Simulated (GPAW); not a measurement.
**RbBr (Fm-3m): changed settings of a GW run in GPAW**

Aim: change inputs of a GW run on RbBr (Fm-3m) and see what moves.

Main program and level: GPAW 26.7.0; PBE and many-body steps on it, plane waves.

The database entry behind the starting cell differs from later determinations by our own check (about 0.5 % short), so it need not match the best structure at ambient conditions.

## Step 1: Set-up

It takes space group Fm-3m (No. 225, cubic). The conventional cell has a = 6.854 Å, b = 6.854 Å, c = 6.854 Å, α = 90.00°, β = 90.00°, γ = 90.00°. Rb has 6 Br at 3.43 Å nearest. Br has 6 Rb at 3.43 Å nearest. Farther neighbours and most contacts between anions are not listed.

As a file:

```cif
data_structure
_symmetry_space_group_name_H-M 'P 1'
_symmetry_Int_Tables_number 1
_cell_length_a 4.8465
_cell_length_b 4.8465
_cell_length_c 4.8465
_cell_angle_alpha 60.000
_cell_angle_beta 60.000
_cell_angle_gamma 60.000
_cell_volume 80.50
loop_
_atom_site_label
_atom_site_type_symbol
_atom_site_fract_x
_atom_site_fract_y
_atom_site_fract_z
_atom_site_occupancy
Rb1 Rb 0.00000 0.00000 0.00000 1
Br2 Br 0.50000 0.50000 0.50000 1
```

The cell and positions come from the Crystallography Open Database and are kept as given unless a step says otherwise.

## Step 2: Base

This step: GPAW 26.7.0; G0W0 on PBE, plane waves, PAW.

Now the one-shot GW correction: screening in the RPA, then the self-energy of the levels asked for.

run.py

```python
import json
import numpy as np
from gpaw.mpi import world
from gpaw.response.g0w0 import G0W0

gw = G0W0('full.gpw',
    filename='gw',
    kpts=[0],
    bands=(6, 10),
    ecut=175,
    nbands=423,
    integrate_gamma='WS',
    ppa=True)
gw.calculate()
res = {mode: {k: v for k, v in r.items() if k != 'sigma_eskwn'}
       for mode, r in gw.all_results.items()}

if world.rank == 0:
    with open('result.json', 'w') as f:
        json.dump(res, f, default=lambda x: x.tolist())
```

On the command line:

```
$ mpirun -n 4 gpaw python run.py
```

Numbers of over 12 decimals in the logs are rounded to 6 here.

Log:

```text
Using integrator: PointIntegrator
FrequencyGridDescriptor(from 0.000+0.000j to 0.000+27.211j eV, 2 points)
Nonperiodic BCs:  [False False False]
Using integrator: PointIntegrator
FrequencyGridDescriptor(from 0.000+0.000j to 0.000+27.211j eV, 2 points)
Nonperiodic BCs:  [False False False]
  ___  _ _ _
 |   || | | |
 | | || | | |
 |__ ||_____|
 |___|

BZ k-points: Symmetries present (total): 48

  [... matrices ...]
64 k-points: 4 x 4 x 4 Monkhorst-Pack grid + [1/8,1/8,1/8]
8 k-points in the irreducible part of the Brillouin zone
       k-points in crystal coordinates                weights
   0:     0.00000000    0.00000000    0.00000000          1/64
   1:     0.25000000    0.25000000    0.00000000          6/64
   2:     0.25000000    0.25000000    0.25000000          8/64
   3:     0.50000000    0.25000000   -0.25000000          6/64
   4:     0.50000000    0.25000000    0.25000000         12/64
   5:     0.50000000    0.50000000    0.00000000          3/64
   6:     0.50000000    0.50000000    0.25000000         24/64
   7:     0.50000000    0.50000000    0.50000000          4/64

Distributing spins, k-points and bands (1 x 1 x 4) over 4 processes
Number of blocks: 1

Quasi particle states:
k-points (IBZ indices): [0]
Band range: (6, 10)
  [... matrices ...]
Computational parameters:
Plane wave cut-off: 175 eV
Number of bands: 423
Coulomb cutoff: None
Broadening: 0.1 eV

fxc modes: GW
Kernel: RPA
Using Godby-Needs plasmon-pole approximation:
  Fitting energy: i*E0, E0 = 1.000 Hartree
Summing all q:

Calculating screened Coulomb potential
No Coulomb truncation
FrequencyGridDescriptor(from 0.000+0.000j to 0.000+27.211j eV, 2 points)
Removing empty qpoint cache files...

Calculating chi0 body with:
    Ground state adapter containing:
    Number of spins: 1
    Number of kpoints: 64
    Number of irreducible kpoints: 8
    Number of completely occupied states: 8
    Number of partially occupied states: 8
    Occupied states memory: 1.6875 M / cpu

    Linear response parametrization:
    q_c: [0.0, 0.0, 0.0]
    Number of frequency points: 2
    Planewave cutoff: 175.0
    Number of bands: 423
    Number of planewaves: 411
    Broadening (eta): 1e-06
    comm.size: 4
    kncomm.size: 4
    blockcomm.size: 1

    Memory estimate of potentially large arrays:
        chi0_wGG: 5.155060 M / cpu
Integrating chi0 body.

Symmetries of q_c:
    Direct symmetries (Uq -> q): 48
    Indirect symmetries (TUq -> q): 0
In total 48 allowed symmetries.

  [... matrices ...]
8 groups of equivalent kpoints. 87.5% reduction.

Integral kind: response function
Integrating chi0 head and wings.

Symmetries of q_c:
    Direct symmetries (Uq -> q): 48
    Indirect symmetries (TUq -> q): 0
In total 48 allowed symmetries.

  [... matrices ...]
8 groups of equivalent kpoints. 87.5% reduction.

Integral kind: response function wings

Calculating chi0 body with:
    Ground state adapter containing:
    Number of spins: 1
    Number of kpoints: 64
    Number of irreducible kpoints: 8
    Number of completely occupied states: 8
    Number of partially occupied states: 8
    Occupied states memory: 1.6875 M / cpu

    Linear response parametrization:
[... the further q-points ...]

Results:
f:      Occupation numbers
eps:     KS-eigenvalues [eV]
vxc:     KS vxc [eV]
exx:     Exact exchange [eV]
sigma:   Self-energies [eV]
dsigma:  Self-energy derivatives
Z:       Renormalization factors
qp:      QP-energies [eV]

k-point 0 (0): (0.000, 0.000, 0.000)                GW
band       f     eps     vxc     exx   sigma  dsigma       Z      qp
                                                                   GW
   6   1.000  -0.082 -15.451 -19.335   1.431  -0.219   0.820  -2.094
   7   1.000  -0.082 -15.451 -19.335   1.431  -0.219   0.820  -2.094
   8   0.000   4.286  -7.670  -4.190  -2.887  -0.142   0.875   4.805
   9   0.000   7.203  -7.950  -3.803  -3.014  -0.146   0.872   8.191
```

It took 5.4 min on 4 MPI ranks of Intel Xeon Platinum 8259CL at 2.50GHz (Skylake/Cascade Lake), shared host; peak memory 1.6 GiB.

This step gave:

| Property | Result |
| --- | --- |
| G0W0 gap on the points computed | 6.899 eV |
| least direct G0W0 gap on the computed points | 6.899 eV |
| Z at the valence top | 0.8201 |
| Z at the conduction bottom | 0.8753 |
| starting gap on the mesh | 4.368 eV |
| k of the valence top | 0, 0, 0 |
| k of the conduction bottom | 0, 0, 0 |

The gap on the mesh goes from 4.37 eV to 6.90 eV, a correction of +2.53 eV.

## Step 3: Fit frequency of the plasmon pole

run.py, as its differences from that of step 2:

```diff
@@ -12,3 +12,4 @@
     integrate_gamma='WS',
-    ppa=True)
+    ppa=True,
+    E0=50.0)
 gw.calculate()
```

On the command line:

```
$ mpirun -n 4 gpaw python run.py
```

Log:

```text
Using integrator: PointIntegrator
FrequencyGridDescriptor(from 0.000+0.000j to 0.000+50.000j eV, 2 points)
Nonperiodic BCs:  [False False False]
Using integrator: PointIntegrator
FrequencyGridDescriptor(from 0.000+0.000j to 0.000+50.000j eV, 2 points)
Nonperiodic BCs:  [False False False]
  ___  _ _ _
 |   || | | |
 | | || | | |
 |__ ||_____|
 |___|

BZ k-points: Symmetries present (total): 48

  [... matrices ...]
64 k-points: 4 x 4 x 4 Monkhorst-Pack grid + [1/8,1/8,1/8]
8 k-points in the irreducible part of the Brillouin zone
       k-points in crystal coordinates                weights
   0:     0.00000000    0.00000000    0.00000000          1/64
   1:     0.25000000    0.25000000    0.00000000          6/64
   2:     0.25000000    0.25000000    0.25000000          8/64
[...]
6:     0.50000000    0.50000000    0.25000000         24/64
   7:     0.50000000    0.50000000    0.50000000          4/64

Distributing spins, k-points and bands (1 x 1 x 4) over 4 processes
Number of blocks: 1

Quasi particle states:
k-points (IBZ indices): [0]
Band range: (6, 10)
  [... matrices ...]
Computational parameters:
Plane wave cut-off: 175 eV
Number of bands: 423
Coulomb cutoff: None
Broadening: 0.1 eV

fxc modes: GW
Kernel: RPA
Using Godby-Needs plasmon-pole approximation:
  Fitting energy: i*E0, E0 = 1.837 Hartree
Summing all q:

Calculating screened Coulomb potential
No Coulomb truncation
FrequencyGridDescriptor(from 0.000+0.000j to 0.000+50.000j eV, 2 points)
Removing empty qpoint cache files...

Calculating chi0 body with:
    Ground state adapter containing:
    Number of spins: 1
    Number of kpoints: 64
    Number of irreducible kpoints: 8
    Number of completely occupied states: 8
    Number of partially occupied states: 8
    Occupied states memory: 1.6875 M / cpu

    Linear response parametrization:
    q_c: [0.0, 0.0, 0.0]
    Number of frequency points: 2
    Planewave cutoff: 175.0
    Number of bands: 423
    Number of planewaves: 411
    Broadening (eta): 1e-06
    comm.size: 4
    kncomm.size: 4
    blockcomm.size: 1

    Memory estimate of potentially large arrays:
        chi0_wGG: 5.155060 M / cpu
Integrating chi0 body.

Symmetries of q_c:
    Direct symmetries (Uq -> q): 48
    Indirect symmetries (TUq -> q): 0
In total 48 allowed symmetries.

  [... matrices ...]
8 groups of equivalent kpoints. 87.5% reduction.

Integral kind: response function
Integrating chi0 head and wings.

Symmetries of q_c:
    Direct symmetries (Uq -> q): 48
    Indirect symmetries (TUq -> q): 0
In total 48 allowed symmetries.

  [... matrices ...]
8 groups of equivalent kpoints. 87.5% reduction.

Integral kind: response function wings

Calculating chi0 body with:
    Ground state adapter containing:
    Number of spins: 1
    Number of kpoints: 64
    Number of irreducible kpoints: 8
    Number of completely occupied states: 8
    Number of partially occupied states: 8
    Occupied states memory: 1.6875 M / cpu

    Linear response parametrization:
[... the further q-points ...]

Results:
f:      Occupation numbers
eps:     KS-eigenvalues [eV]
vxc:     KS vxc [eV]
exx:     Exact exchange [eV]
sigma:   Self-energies [eV]
dsigma:  Self-energy derivatives
Z:       Renormalization factors
qp:      QP-energies [eV]

k-point 0 (0): (0.000, 0.000, 0.000)                GW
band       f     eps     vxc     exx   sigma  dsigma       Z      qp
                                                                   GW
   6   1.000  -0.082 -15.451 -19.335   1.342  -0.203   0.831  -2.197
   7   1.000  -0.082 -15.451 -19.335   1.342  -0.203   0.831  -2.197
   8   0.000   4.286  -7.670  -4.190  -2.936  -0.134   0.882   4.765
   9   0.000   7.203  -7.950  -3.803  -3.064  -0.139   0.878   8.153
```

Run time: 6.4 min. Hardware: 4 MPI ranks; peak memory 1.6 GiB; 26 min of CPU time.

This step gave:

```
G0W0 gap on the points computed              : 6.962 eV
least direct G0W0 gap on the computed points : 6.962 eV
Z at the valence top                         : 0.8313
Z at the conduction bottom                   : 0.8815
starting gap on the mesh                     : 4.368 eV
k of the valence top                         : 0, 0, 0
k of the conduction bottom                   : 0, 0, 0
```

Against G0W0 in GPAW (4×4×4 mesh, 423 bands, screening to 175 eV, Godby-Needs plasmon pole), the gap moves by +0.062 eV.

## Step 4: Fewer bands

run.py, as its differences from that of step 3:

```diff
@@ -10,6 +10,5 @@
     ecut=175,
-    nbands=423,
+    nbands=28,
     integrate_gamma='WS',
-    ppa=True,
-    E0=50.0)
+    ppa=True)
 gw.calculate()
```

On the command line:

```
$ mpirun -n 4 gpaw python run.py
```

Log:

```text
Using integrator: PointIntegrator
FrequencyGridDescriptor(from 0.000+0.000j to 0.000+27.211j eV, 2 points)
Nonperiodic BCs:  [False False False]
Using integrator: PointIntegrator
FrequencyGridDescriptor(from 0.000+0.000j to 0.000+27.211j eV, 2 points)
Nonperiodic BCs:  [False False False]
  ___  _ _ _
 |   || | | |
 | | || | | |
 |__ ||_____|
 |___|

BZ k-points: Symmetries present (total): 48

  [... matrices ...]
64 k-points: 4 x 4 x 4 Monkhorst-Pack grid + [1/8,1/8,1/8]
8 k-points in the irreducible part of the Brillouin zone
       k-points in crystal coordinates                weights
   0:     0.00000000    0.00000000    0.00000000          1/64
   1:     0.25000000    0.25000000    0.00000000          6/64
   2:     0.25000000    0.25000000    0.25000000          8/64
[...]
6:     0.50000000    0.50000000    0.25000000         24/64
   7:     0.50000000    0.50000000    0.50000000          4/64

Distributing spins, k-points and bands (1 x 1 x 4) over 4 processes
Number of blocks: 1

Quasi particle states:
k-points (IBZ indices): [0]
Band range: (6, 10)
  [... matrices ...]
Computational parameters:
Plane wave cut-off: 175 eV
Number of bands: 28
Coulomb cutoff: None
Broadening: 0.1 eV

fxc modes: GW
Kernel: RPA
Using Godby-Needs plasmon-pole approximation:
  Fitting energy: i*E0, E0 = 1.000 Hartree
Summing all q:

Calculating screened Coulomb potential
No Coulomb truncation
FrequencyGridDescriptor(from 0.000+0.000j to 0.000+27.211j eV, 2 points)
Removing empty qpoint cache files...

Calculating chi0 body with:
    Ground state adapter containing:
    Number of spins: 1
    Number of kpoints: 64
    Number of irreducible kpoints: 8
    Number of completely occupied states: 8
    Number of partially occupied states: 8
    Occupied states memory: 1.6875 M / cpu

    Linear response parametrization:
    q_c: [0.0, 0.0, 0.0]
    Number of frequency points: 2
    Planewave cutoff: 175.0
    Number of bands: 28
    Number of planewaves: 411
    Broadening (eta): 1e-06
    comm.size: 4
    kncomm.size: 4
    blockcomm.size: 1

    Memory estimate of potentially large arrays:
        chi0_wGG: 5.155060 M / cpu
Integrating chi0 body.

Symmetries of q_c:
    Direct symmetries (Uq -> q): 48
    Indirect symmetries (TUq -> q): 0
In total 48 allowed symmetries.

  [... matrices ...]
8 groups of equivalent kpoints. 87.5% reduction.

Integral kind: response function
Integrating chi0 head and wings.

Symmetries of q_c:
    Direct symmetries (Uq -> q): 48
    Indirect symmetries (TUq -> q): 0
In total 48 allowed symmetries.

  [... matrices ...]
8 groups of equivalent kpoints. 87.5% reduction.

Integral kind: response function wings

Calculating chi0 body with:
    Ground state adapter containing:
    Number of spins: 1
    Number of kpoints: 64
    Number of irreducible kpoints: 8
    Number of completely occupied states: 8
    Number of partially occupied states: 8
    Occupied states memory: 1.6875 M / cpu

    Linear response parametrization:
[... the further q-points ...]

Results:
f:      Occupation numbers
eps:     KS-eigenvalues [eV]
vxc:     KS vxc [eV]
exx:     Exact exchange [eV]
sigma:   Self-energies [eV]
dsigma:  Self-energy derivatives
Z:       Renormalization factors
qp:      QP-energies [eV]

k-point 0 (0): (0.000, 0.000, 0.000)                GW
band       f     eps     vxc     exx   sigma  dsigma       Z      qp
                                                                   GW
   6   1.000  -0.082 -15.451 -19.335   2.472  -0.220   0.820  -1.241
   7   1.000  -0.082 -15.451 -19.335   2.472  -0.220   0.820  -1.240
   8   0.000   4.286  -7.670  -4.190  -2.341  -0.134   0.882   5.290
   9   0.000   7.203  -7.950  -3.803  -2.211  -0.134   0.882   8.909
```

The job ended after 55 s (4 MPI ranks; peak memory 1.2 GiB; 3.6 min of CPU time).

This step gave:

- G0W0 gap on the points computed: 6.531 eV
- least direct G0W0 gap on the computed points: 6.531 eV
- Z at the valence top: 0.8199
- Z at the conduction bottom: 0.8818
- starting gap on the mesh: 4.368 eV
- k of the valence top: 0, 0, 0
- k of the conduction bottom: 0, 0, 0

[end of part 1 of 2]

[Paths, hosts, dates, memory and timing lines, banners, echoed tables and standing remarks are left out of the program output.]

[Logs are printed without paths, hosts, clocks, repeated set-up lines and the standing remarks that a program may print on its own settings, such as how far it seeks lower states.]

[Runs of the session that timed out or met a known fault of the program may be left out.]

[Hosts, paths, dates, database ids (printed as entryN), source tags and the programs' standing remarks are cut or masked in the printed files.]
